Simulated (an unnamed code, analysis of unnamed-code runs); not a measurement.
# V_Cl (0) in a 81-atom cell of SrCl2 (Fm-3m)

How does the lattice of SrCl2 (Fm-3m) respond to V_Cl at charge 0, and which states lie at the filling edge? The model is a cell of 81 host atoms with 1 Cl taken out.

Main program and level: unnamed code; plane-wave PAW DFT, LDA; relaxation and single points of a defect supercell.

## Step 1: Starting point

The cell holds 80 atoms: 27 Sr and 53 Cl. Its edges and angles: a = 14.429 Å, b = 14.429 Å, c = 14.429 Å, α = 60.0°, β = 60.0°, γ = 60.0°. It derives from SrCl2 (space group Fm-3m). Nearest the centre at fractional (0.250, 0.583, 0.583): Sr24 at 2.95 Å, Sr51 at 2.95 Å, Sr48 at 2.95 Å, Sr42 at 2.95 Å, Cl26 at 3.40 Å, Cl17 at 3.40 Å, Cl23 at 3.40 Å, Cl41 at 3.40 Å.

Coordinates:

```xyz
80
Lattice="0.0000 10.2029 10.2029 10.2029 0.0000 10.2029 10.2029 10.2029 0.0000" Properties=species:S:1:pos:R:3 pbc="T T T"
Sr    0.0000    0.0000    0.0000
Cl    5.1014    5.1014    5.1014
Cl    1.7005    1.7005    1.7005
Sr    3.4010    3.4010    0.0000
Cl    8.5024    8.5024    5.1014
Cl    5.1014    5.1014    1.7005
Sr    6.8019    6.8019    0.0000
Cl   11.9034   11.9034    5.1014
Cl    8.5024    8.5024    1.7005
Sr    3.4010    0.0000    3.4010
Cl    8.5024    5.1014    8.5024
Cl    5.1014    1.7005    5.1014
Sr    6.8019    3.4010    3.4010
Cl    8.5024    5.1014    5.1014
Sr   10.2029    6.8019    3.4010
Cl   15.3043   11.9034    8.5024
Cl   11.9034    8.5024    5.1014
Sr    6.8019    0.0000    6.8019
Cl   11.9034    5.1014   11.9034
Cl    8.5024    1.7005    8.5024
Sr   10.2029    3.4010    6.8019
Cl   15.3043    8.5024   11.9034
Cl   11.9034    5.1014    8.5024
Sr   13.6038    6.8019    6.8019
Cl   18.7053   11.9034   11.9034
Cl   15.3043    8.5024    8.5024
Sr    0.0000    3.4010    3.4010
Cl    5.1014    8.5024    8.5024
Cl    1.7005    5.1014    5.1014
Sr    3.4010    6.8019    3.4010
Cl    8.5024   11.9034    8.5024
Cl    5.1014    8.5024    5.1014
Sr    6.8019   10.2029    3.4010
Cl   11.9034   15.3043    8.5024
Cl    8.5024   11.9034    5.1014
Sr    3.4010    3.4010    6.8019
Cl    8.5024    8.5024   11.9034
Cl    5.1014    5.1014    8.5024
Sr    6.8019    6.8019    6.8019
Cl   11.9034   11.9034   11.9034
Cl    8.5024    8.5024    8.5024
Sr   10.2029   10.2029    6.8019
Cl   15.3043   15.3043   11.9034
Cl   11.9034   11.9034    8.5024
Sr    6.8019    3.4010   10.2029
Cl   11.9034    8.5024   15.3043
Cl    8.5024    5.1014   11.9034
Sr   10.2029    6.8019   10.2029
Cl   15.3043   11.9034   15.3043
Cl   11.9034    8.5024   11.9034
Sr   13.6038   10.2029   10.2029
Cl   18.7053   15.3043   15.3043
Cl   15.3043   11.9034   11.9034
Sr    0.0000    6.8019    6.8019
Cl    5.1014   11.9034   11.9034
Cl    1.7005    8.5024    8.5024
Sr    3.4010   10.2029    6.8019
Cl    8.5024   15.3043   11.9034
Cl    5.1014   11.9034    8.5024
Sr    6.8019   13.6038    6.8019
Cl   11.9034   18.7053   11.9034
Cl    8.5024   15.3043    8.5024
Sr    3.4010    6.8019   10.2029
Cl    8.5024   11.9034   15.3043
Cl    5.1014    8.5024   11.9034
Sr    6.8019   10.2029   10.2029
Cl   11.9034   15.3043   15.3043
Cl    8.5024   11.9034   11.9034
Sr   10.2029   13.6038   10.2029
Cl   15.3043   18.7053   15.3043
Cl   11.9034   15.3043   11.9034
Sr    6.8019    6.8019   13.6038
Cl   11.9034   11.9034   18.7053
Cl    8.5024    8.5024   15.3043
Sr   10.2029   10.2029   13.6038
Cl   15.3043   15.3043   18.7053
Cl   11.9034   11.9034   15.3043
Sr   13.6038   13.6038   13.6038
Cl   18.7053   18.7053   18.7053
Cl   15.3043   15.3043   15.3043
```

Known beforehand: the electronic dielectric constant, 3.02, and the static one, 7.80, from a response run on this crystal (DFPT, PBEsol) at that run's own cell.

The cell's shortest repeat is 14.4 Å.

The total moment is held at 1 μB.

## Step 2: Geometry, LDA

Each atom starts 0.05 Å or so off its site in a random direction: a symmetric start keeps its symmetry, and would miss off-centre moves and Jahn–Teller distortions. Forces are taken at the zone centre alone. The electron count is odd, so at least one spin is unpaired; this run locks the moment at 1 μB.

Contents of q0_M1.relax_smeared/input.yaml:

```yaml
crystal:
  lattice:
    - [0.0, 3.40095888, 3.40095888]
    - [3.40095888, 0.0, 3.40095888]
    - [3.40095888, 3.40095888, 0.0]
  atoms:
    - { symbol: Sr, position: [0.0, 0.0, 0.0] }
    - { symbol: Cl, position: [0.75, 0.75, 0.75] }
    - { symbol: Cl, position: [0.25, 0.25, 0.25] }
  supercell: [3, 3, 3]
  defects: [{ vacancy: 13 }]
basis:
  ecutwfc: 420
  xc_grid: 2
hamiltonian:
  xc: lda
kpoints:
  mp_grid: { grid: [1, 1, 1] }
magnetization:
  spin_polarized: true
  initial_magnetization: 1
  spin_locking: { lock_magnetization: hard }
scf:
  occupations: { method: fermi_dirac, width: 0.01 }
  max_iter: 100
output:
  forces: true
  charged_corrections: { epsilon: 3.02, static_epsilon: 7.8 }
relax:
  f_tol: 0.01
  max_steps: 80
  random_displacement: { amplitude: 0.05, seed: 8 }
checkpoint:
  write: "../q0_M1.relax_smeared.run"
  compress: false
  write_wavefunctions: true
  write_every: 100000
```

The run is started by

```
> dft run input.yaml --threads 4 --pin off --max-ram 7536MiB --backend cpu --events-out ev --progress --plain --runs-dir out
```

Numbers of over 12 decimals in the logs are rounded to 6 here.

Log:

```text
[... repeated set-up lines and file paths are left out, and long positions are rounded to six places ...]
Engine: dft, x86_64-unknown-linux-gnu
Pseudopotentials: kind: paw
Pseudopotential: Sr, paw, valence charge 10, recommended cutoff 420 eV (normal), Sr.paw
Pseudopotential: Cl, paw, valence charge 7, recommended cutoff 420 eV (normal), Cl.paw
Functional definition: SPW92
  exchange = slater_x
  correlation = pw_c
Crystal: 80 atoms, lattice volume = 2124.212 Å³
Basis set: ecut = 420 eV, 41391 PW (Γ), exchange–correlation on 200×200×200 points (8 copies of the dense FFT grid, shifted against one another)
Bands: 401, of which v1, the nominal top of the filled ones, is band 321 counted from 1 (320 counted from 0)
Symmetry: 1 space group operations
k-points: 1
Non-local potential: Sr, projectors of the file, l = 0: 3, l = 1: 2, l = 2: 2
Non-local potential: Cl, projectors of the file, l = 0: 2, l = 1: 2, l = 2: 2
PAW form: soft (Blöchl's): semilocal exchange-correlation on the pseudo side does not see the compensation charge
PAW frozen core: Sr, regenerated for the run's functional, and the local potential with it (the file was generated under x = pbe(κ = 0.804, μ = 0.219515), c = pbe(β = 0.066725))
PAW frozen core: Cl, regenerated for the run's functional, and the local potential with it (the file was generated under x = pbe(κ = 0.804, μ = 0.219515), c = pbe(β = 0.066725))
PAW one-centre angular grid: Sr, 110 points (default); XC on 64 Gauss nodes
PAW one-centre angular grid: Cl, 110 points (default); XC on 64 Gauss nodes
Initial density: superposition of atomic densities (chi_scale 0.1, normalization cell, long waves kept (reshape's long-wave potential 0.20 eV rms))
Starting moments: Σ|m| = 1 μB on 80 of 80 sites
Initial wavefunctions: pseudopotential atomic-orbital guess
Functional: x = slater, c = lda
SCF iter   1: F=—  HF=-148570.279900 eV  |F-HF|=—  |Δ(HF+E_count)|=         —  Δρ=2.30e-2 (↑2.30e-2 ↓2.29e-2)  dr2=8.84e1  dr2_m=3.08e-2  M=1.000 μB ∫|m|=1.030 μB  β_m=0.30  ethr=3.10e-3  ⟨swp⟩=12.5  Hψ=5238  notcnv=0  defer=7
preconditioner: auto → Resta (q_TF=auto, 2.234 Å⁻¹)  ε∞=4.2  [insulator: Δε(μ)=1.219 eV  Ē_g=9.305 eV  σ=0.010 eV  W_gap=1.00  n_scr=410 (ndim 8)  ℏωp=16.6 eV  f_vac=0.006  D(μ)=0.00/eV (n_scr^D=0)  ε∞_Penn≈4.2]
spin=Collinear: Resta preconditioning applied to the charge; magnetization (m = ρ↑ − ρ↓) channel mixes plain (no charge-response kernel on spin).
SCF iter   2: F=—  HF=-148550.020274 eV  |F-HF|=—  |Δ(HF+E_count)|=    2.03e1  Δρ=1.40e-2 (↑1.39e-2 ↓1.40e-2)  dr2=3.68e1  dr2_m=1.68e-2  M=1.000 μB ∫|m|=1.021 μB  β_m=0.55  ethr=3.10e-3  ⟨swp⟩=4.0  Hψ=1583  notcnv=0  defer=151
SCF iter   3: F=—  HF=-148534.440890 eV  |F-HF|=—  |Δ(HF+E_count)|=    1.56e1  Δρ=3.59e-3 (↑3.54e-3 ↓3.59e-3)  dr2=2.46e0  dr2_m=5.73e-4  M=1.000 μB ∫|m|=1.024 μB  β_m=0.77  ethr=3.10e-3  ⟨swp⟩=6.0  Hψ=1467  notcnv=0  defer=152
SCF iter   4: F=—  HF=-148533.587229 eV  |F-HF|=—  |Δ(HF+E_count)|=   8.54e-1  Δρ=1.37e-3 (↑1.33e-3 ↓1.37e-3)  dr2=2.08e-1  dr2_m=7.77e-5  M=1.000 μB ∫|m|=1.033 μB  β_m=0.86  ethr=3.84e-4  ⟨swp⟩=6.0  Hψ=1850  notcnv=0  defer=146
SCF iter   5: F=—  HF=-148533.569649 eV  |F-HF|=—  |Δ(HF+E_count)|=   1.76e-2  Δρ=2.73e-4 (↑2.64e-4 ↓2.73e-4)  dr2=1.02e-2  dr2_m=3.95e-6  M=1.000 μB ∫|m|=1.027 μB  β_m=0.93  ethr=3.24e-5  ⟨swp⟩=5.0  Hψ=1347  notcnv=0  defer=146
SCF iter   6: F=—  HF=-148533.576642 eV  |F-HF|=—  |Δ(HF+E_count)|=   6.99e-3  Δρ=6.30e-5 (↑6.11e-5 ↓6.30e-5)  dr2=4.47e-4  dr2_m=1.27e-6  M=1.000 μB ∫|m|=1.021 μB  β_m=0.96  ethr=1.60e-6  ⟨swp⟩=2.5  Hψ=1125  notcnv=0  defer=146
SCF iter   7: F=—  HF=-148533.577077 eV  |F-HF|=—  |Δ(HF+E_count)|=   4.35e-4  Δρ=2.27e-5 (↑2.13e-5 ↓2.27e-5)  dr2=5.28e-5  dr2_m=5.64e-8  M=1.000 μB ∫|m|=1.021 μB  β_m=0.94  ethr=6.97e-8  ⟨swp⟩=2.0  Hψ=1139  notcnv=0  defer=146
SCF iter   8: F=—  HF=-148533.577090 eV  |F-HF|=—  |Δ(HF+E_count)|=   1.32e-5  Δρ=5.35e-6 (↑5.28e-6 ↓5.35e-6)  dr2=3.12e-6  dr2_m=1.75e-9  M=1.000 μB ∫|m|=1.020 μB  β_m=0.97  ethr=8.24e-9  ⟨swp⟩=2.0  Hψ=1081  notcnv=0  defer=146
SCF iter   9: F=-148533.577091 eV  HF=-148533.577091 eV  |F-HF|=1.80e-9  |Δ(HF+E_count)|=   3.71e-7  Δρ=7.17e-7 (↑7.17e-7 ↓7.00e-7)  dr2=5.20e-8  dr2_m=3.02e-10  M=1.000 μB ∫|m|=1.020 μB  ethr=3.90e-10  ⟨swp⟩=4.0  Hψ=2213  notcnv=0
SCF 1 converged in 9 iterations: F = -148533.577091 eV  dr2 = 5.20e-8
  greatest PAW one-centre occupation: 0.987 electrons in one spin orbital (limit 2), on the Sr atom at site 50 (counted from 0), in its partial waves of l = 0
relax step   1: F+E_penalty+E_count = -148533.57709058 eV  Δ(F+E_penalty+E_count) = +0.000e0 eV  max|allowed force component| = 3.791e-1 eV/Å  Δτ_max = 0.0000 Å  (9 SCF iters, dr2 threshold 2.50e-6 eV, accepted)
[... the SCF cycles and remarks between the steps are left out from here to the last step ...]
relax step   2: F+E_penalty+E_count = -148533.89688760 eV  Δ(F+E_penalty+E_count) = -3.198e-1 eV  max|allowed force component| = 2.158e-1 eV/Å  Δτ_max = 0.1047 Å  (6 SCF iters, dr2 threshold 8.98e-6 eV, accepted)
relax step   3: F+E_penalty+E_count = -148533.97089730 eV  Δ(F+E_penalty+E_count) = -7.401e-2 eV  max|allowed force component| = 4.357e-3 eV/Å  Δτ_max = 0.0434 Å  (6 SCF iters, dr2 threshold 2.91e-6 eV, accepted)
iter 1 solved again at ethr=4.47e-11 eV; its pass at ethr=3.10e-3 eV (dr2=2.87e-7 eV) is discarded
SCF iter   1: F=—  HF=-148533.970897 eV  |F-HF|=—  |Δ(HF+E_count)|=         —  Δρ=1.40e-6 (↑1.39e-6 ↓1.40e-6)  dr2=2.86e-7  dr2_m=1.90e-10  M=1.000 μB ∫|m|=1.022 μB  β_m=0.30  ethr=4.47e-11  ⟨swp⟩=1.0  Hψ=2232  notcnv=0  defer=146
SCF iter   2: F=—  HF=-148533.970897 eV  |F-HF|=—  |Δ(HF+E_count)|=   1.91e-8  Δρ=9.79e-7 (↑9.66e-7 ↓9.79e-7)  dr2=1.52e-7  dr2_m=1.16e-10  M=1.000 μB ∫|m|=1.022 μB  β_m=0.65  ethr=4.47e-11  ⟨swp⟩=1.5  Hψ=657  notcnv=0  defer=146
SCF iter   3: F=-148533.970897 eV  HF=-148533.970897 eV  |F-HF|=7.04e-9  |Δ(HF+E_count)|=   6.69e-8  Δρ=2.41e-7 (↑2.37e-7 ↓2.41e-7)  dr2=1.22e-8  dr2_m=5.25e-12  M=1.000 μB ∫|m|=1.022 μB  ethr=1.56e-11  ⟨swp⟩=3.5  Hψ=2027  notcnv=0
SCF 4 converged in 3 iterations: F = -148533.970897 eV  dr2 = 1.22e-8
relax step   4: F+E_penalty+E_count = -148533.97089736 eV  Δ(F+E_penalty+E_count) = -6.260e-8 eV  max|allowed force component| = 4.368e-3 eV/Å  Δτ_max = 0.0000 Å  (3 SCF iters, accepted)
NSCF: frozen V_eff on 1 k-points
the band table was solved once a step of the walk had ended and its energy, with any forces and stress, was formed, with the checks that follow a solve (3518 applications of the Hamiltonian). They found nothing against the state; [...]
SCF converged after 3 iterations
Magnetization: 1.0000 μB (321.0000 up, 320.0000 down)
Absolute magnetization: 1.0210 μB (∫|ρ↑−ρ↓|, with the PAW one-centre terms)
Spin contamination: 0.0007 ħ² per cell (⟨S²⟩ above its minimum at these occupations)
Per-site moments (μB) at R_I (Å): [(0.000519617, 1.210983), (0.000262891, 1.215094), (0.000107733, 1.215345), [... 77 left out ...]
Free energy (F): -148533.970897 eV
Harris-Foulkes:  -148533.970897 eV  (|F-HF|=7.04e-9)
Internal energy: -148533.970897 eV  (E = F + TS)
E sigma→0 (E₀):  -148533.970897 eV
Fermi energy:    7.976987 (↑ 8.272131, ↓ 5.793788) eV
--- Per-component energies (eV) ---
  E_band       = -3700.604030
  E_kinetic    = 15221.702151
  E_local      = -31026.611417  (includes V_loc(G=0)·N_el)
  E_nonlocal   = 7166.833726
  E_hartree    = 8436.828529
  E_xc         = -10284.723169
  E_vxc        = -10856.448456  (∫ρ·V_xc dr)
  E_paw        = -103262.736216  (= ΣΔE_a)
  E_vpaw       = -1079.742340  (= ΣTr[D̂ρ^β])
  E_aug_tail   = 0.005239  (compensation charges beyond the density's cutoff)
  E_ewald      = -34803.307458
  E_core_change = 18.037718  (= ΣΔE_core)
  E_smearing   = -0.000000  (= −TS)
  E_closure    = 0.000000  (closes the sum)
  Σ components = -148533.970897   (vs F -148533.970897, Δ=0.00e0)
--- Forces (eV/Å), atoms counted from 1 ---
  atom   1  Sr     0.00092658    -0.00274712     0.00087280
  atom   2  Cl    -0.00144977    -0.00158895    -0.00195459
  [... 14 atoms left out ...]
  atom  17  Cl     0.00038366    -0.00133022     0.00228003
  [... 5 atoms left out ...]
  atom  23  Cl    -0.00212916     0.00148602    -0.00133789
  atom  24  Sr     0.00323817     0.00118938    -0.00190117
  [... 1 atom left out ...]
  atom  26  Cl    -0.00073855    -0.00100078    -0.00145979
  [... 14 atoms left out ...]
  atom  41  Cl     0.00057052    -0.00057465    -0.00068735
  atom  42  Sr    -0.00001782     0.00142451    -0.00185910
  [... 1 atom left out ...]
  atom  44  Cl     0.00062749     0.00353111    -0.00093543
  [... 3 atoms left out ...]
  atom  48  Sr    -0.00033070     0.00002845     0.00074882
  [... 1 atom left out ...]
  atom  50  Cl     0.00098472    -0.00024718     0.00241318
  atom  51  Sr    -0.00432062    -0.00092245    -0.00209051
  [... 29 atoms left out ...]
  max |Σ_I F_I| component: 5.80e-6 eV/Å
--- Band table (eV) ---
  k-point 0 ↑: bands = ["-28.9928", "-28.9904", "-28.9903", "-28.9900", [... 393 left out ...] "10.8319", "10.8325", "10.8921", "10.8924"]
  k-point 0 ↓: bands = ["-28.9923", "-28.9899", "-28.9897", "-28.9894", [... 393 left out ...] "10.8551", "10.8557", "10.9041", "10.9044"]
--- Relaxed structure (4 steps of the walk, 4 accepted, 0 SCFs on fresh bases) ---
  F+E_penalty+E_count = -148533.97089736 eV   max|allowed force component| = 4.368e-3 eV/Å
  atoms:
    - { symbol: Sr, position: [0.000382, -0.000551, -0.000133] }
    - { symbol: Cl, position: [0.250194, 0.249685, 0.249994] }
    [... 14 atoms left out ...]
    - { symbol: Cl, position: [0.086374, 0.418991, 0.747216] }
    [... 5 atoms left out ...]
    - { symbol: Cl, position: [0.086346, 0.746918, 0.419382] }
    - { symbol: Sr, position: [5.6483094246218e-6, 0.666359, 0.666633] }
    [... 1 atom left out ...]
    - { symbol: Cl, position: [0.086523, 0.746694, 0.747039] }
    [... 14 atoms left out ...]
    - { symbol: Cl, position: [0.414029, 0.419163, 0.419497] }
    - { symbol: Sr, position: [0.333627, 0.332536, 0.666777] }
    [... 1 atom left out ...]
    - { symbol: Cl, position: [0.413892, 0.419370, 0.746862] }
    [... 3 atoms left out ...]
    - { symbol: Sr, position: [0.333671, 0.666397, 0.332840] }
    [... 1 atom left out ...]
    - { symbol: Cl, position: [0.413950, 0.746567, 0.419624] }
    - { symbol: Sr, position: [0.333766, 0.666583, 0.666843] }
    [... 29 atoms left out ...]
```

It took 2.2 min on 4 threads of Intel Xeon Platinum 8488C (Sapphire Rapids), shared host; peak memory 4.6 GiB; 8.3 min of CPU time.

The steps of the relaxation:

```
step  energy less that of the first step (eV)  largest force component (eV/Å)
   1                                   0.0000                          0.3791
   2                                  -0.3198                          0.2158
   3                                  -0.3938                          0.0044
   4                                  -0.3938                          0.0044
```

The atoms that moved most (Å, from the sites as typed, ahead of the random displacement, the mean shift of all atoms taken out):

```
atom      dx      dy      dz  length
Cl44   0.000  -0.062   0.001   0.062
Cl50   0.000   0.001  -0.061   0.061
Cl26  -0.059   0.001   0.001   0.059
Cl41   0.059   0.001   0.000   0.059
Cl23   0.001   0.057   0.001   0.057
Cl17   0.000   0.001   0.057   0.057
Cl79  -0.018   0.000   0.000   0.018
Cl34   0.000  -0.018   0.000   0.018
```

The largest force component ends at 0.0044 eV/Å, within the tolerance of 0.01 eV/Å. The energy fell by 0.39 eV, counted from the randomly displaced start.

Neighbours of the ideal centre at the end:

```
atom  distance (Å)
Sr24         2.945
Sr48         2.951
Sr51         2.952
Sr42         2.955
Cl26         3.337
Cl50         3.338
Cl44         3.341
Cl23         3.343
Cl17         3.346
Cl41         3.347
```

(Continued in part 2 of 2.)

[Logs are printed without paths, hosts, clocks, repeated set-up lines and the standing remarks that a program may print on its own settings, such as how far it seeks lower states.]

[Hosts, paths, dates, database ids (printed as entryN), source tags and the programs' standing remarks are cut or masked in the printed files.]

[A defect's name tells the site on which it was built; relaxed atoms can leave that site.]

[For some hosts the program warned that the k-mesh of the response run may be too coarse for force constants and the static dielectric constant; such warnings are not shown here.]
